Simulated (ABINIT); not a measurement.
Planning a run of ABINIT 10.8.3 on KIO3 (R3). The input:

```
acell 3*1.0 Angstrom
rprim 
  3.155098949409 1.821597227778 2.678999402088
  -3.155098949409 1.821597227778 2.678999402088
  0.000000000000 -3.643194455506 2.678999402123
ntypat 3
znucl 19 53 8
natom 5
typat 1 2 3 3 3
xred 
  0.505789000000 0.505789000000 0.505789000000
  0.004742000000 0.004742000000 0.004742000000
  0.599984000000 0.035378000000 0.057337000000
  0.035378000000 0.057337000000 0.599984000000
  0.057337000000 0.599984000000 0.035378000000
pp_dirpath "pseudos"
pseudos "K.upf, I.upf, O.upf"
ecut 36
ngkpt 2 2 2
nshiftk 1
shiftk 0 0 0
kptopt 1
chksymbreak 0
istwfk *1
occopt 1
irdwfk 1
optdriver 3
nband 292
ecuteps 5.3
inclvkb 2
awtr 1
symchi 1
gwcalctyp 1
nfreqre 0
nfreqim 8
gwrpacorr 1
indata_prefix "in"
outdata_prefix "out"
tmpdata_prefix "tmp"
```

```sh
OMP_NUM_THREADS=1 mpirun -n 4 abinit run.abi > log
```

Q: How long will it take on 4 MPI ranks of Intel Xeon Platinum 8259CL at 2.50GHz (Skylake/Cascade Lake), shared host, and how much memory?

It took 2 min; on shared hardware allow 61 s to 4.1 min. Peak host memory was 1.3 GiB.

[Paths, hosts, dates, memory and timing lines, banners, echoed tables and standing remarks are left out of the program output.]

[Logs are printed without paths, hosts, clocks, repeated set-up lines and the standing remarks that a program may print on its own settings, such as how far it seeks lower states.]

[Runs of the session that timed out or met a known fault of the program may be left out.]

[Hosts, paths, dates, database ids (printed as entryN), source tags and the programs' standing remarks are cut or masked in the printed files.]

[G0W0 gaps are taken among the corrected bands and points alone; a level outside them can change the order at an edge.]

[Where the unnamed code stands beside ABINIT at settings called matched, ABINIT's density can come from a denser mesh and the files from another edition; pairs whose starting gaps differed by over 0.03 eV were left out, so agreement reads better than it is.]
